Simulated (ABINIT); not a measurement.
GaN (F-43m), treated twice.

```xyz
2
Lattice="0.0000 2.2535 2.2535 2.2535 0.0000 2.2535 2.2535 2.2535 0.0000" Properties=species:S:1:pos:R:3 pbc="T T T"
Ga    0.0000    0.0000    0.0000
N     3.3803    3.3803    3.3803
```

The cell and positions are those that the Materials Project relaxed with its own functionals (PBE, PBE+U or r2SCAN), kept fixed. This is not the form that GaN usually takes at ambient conditions.

The first (ABINIT, G0W0 on LDA, norm-conserving files, 4×4×4 mesh, 36 bands, screening to 130.6 eV, Godby-Needs plasmon pole) moved the gap on the mesh from 1.77 eV to 2.24 eV.

What gap does the second give (ABINIT, evGW0 on LDA, norm-conserving files, 4×4×4 mesh, 36 bands, screening to 130.6 eV, Godby-Needs plasmon pole, carried to self-consistency)?

2.34 eV, that is +0.10 eV from the first. Updating the levels in G widens the gap a little.

The 4×4×4 mesh is coarse for this cell, which bears on the long-range parts of exchange and screening.

The norm-conserving file of at least one element keeps a d shell over frozen s and p shells of the same row. Exchange with those shells is missing from the self-energy, an error of 0.3 to 0.9 eV in cases checked, whose sign depends on which edge lies on those atoms.

Measured cost of this study's runs, whether or not they are used above (ABINIT, LDA, GaN, 2 atoms, cutoff 36 Ha), all on 4 MPI ranks of Arm Neoverse V2, shared host:

| run | k-mesh | bands | screening cutoff | frequencies | runs | wall time |
| --- | --- | --- | --- | --- | --- | --- |
| SCF | 8×8×8 | – | – | – | 1 | 7 s |
| states at fixed density | 4×4×4 | 40 | – | – | 1 | 4.3 s |
| screening | 4×4×4 | 36 | 4.8 Ha | plasmon pole | 1 | 4.2 s |
| G0W0 self-energy | 4×4×4 | 36 | 4.8 Ha | plasmon pole | 1 | 2.1 s |
| evGW0 self-energy, one cycle | 4×4×4 | 36 | 4.8 Ha | plasmon pole | 2 | 11 s each |

Each time is that of one step. Some steps read the files of earlier runs, which need not all be listed here.

[Paths, hosts, dates, memory and timing lines, banners, echoed tables and standing remarks are left out of the program output.]

[Logs are printed without paths, hosts, clocks, repeated set-up lines and the standing remarks that a program may print on its own settings, such as how far it seeks lower states.]

[Runs of the session that timed out or met a known fault of the program may be left out.]

[Hosts, paths, dates, database ids (printed as entryN), source tags and the programs' standing remarks are cut or masked in the printed files.]

[G0W0 gaps are taken among the corrected bands and points alone; a level outside them can change the order at an edge.]

[Where the unnamed code stands beside ABINIT at settings called matched, ABINIT's density can come from a denser mesh and the files from another edition; pairs whose starting gaps differed by over 0.03 eV were left out, so agreement reads better than it is.]
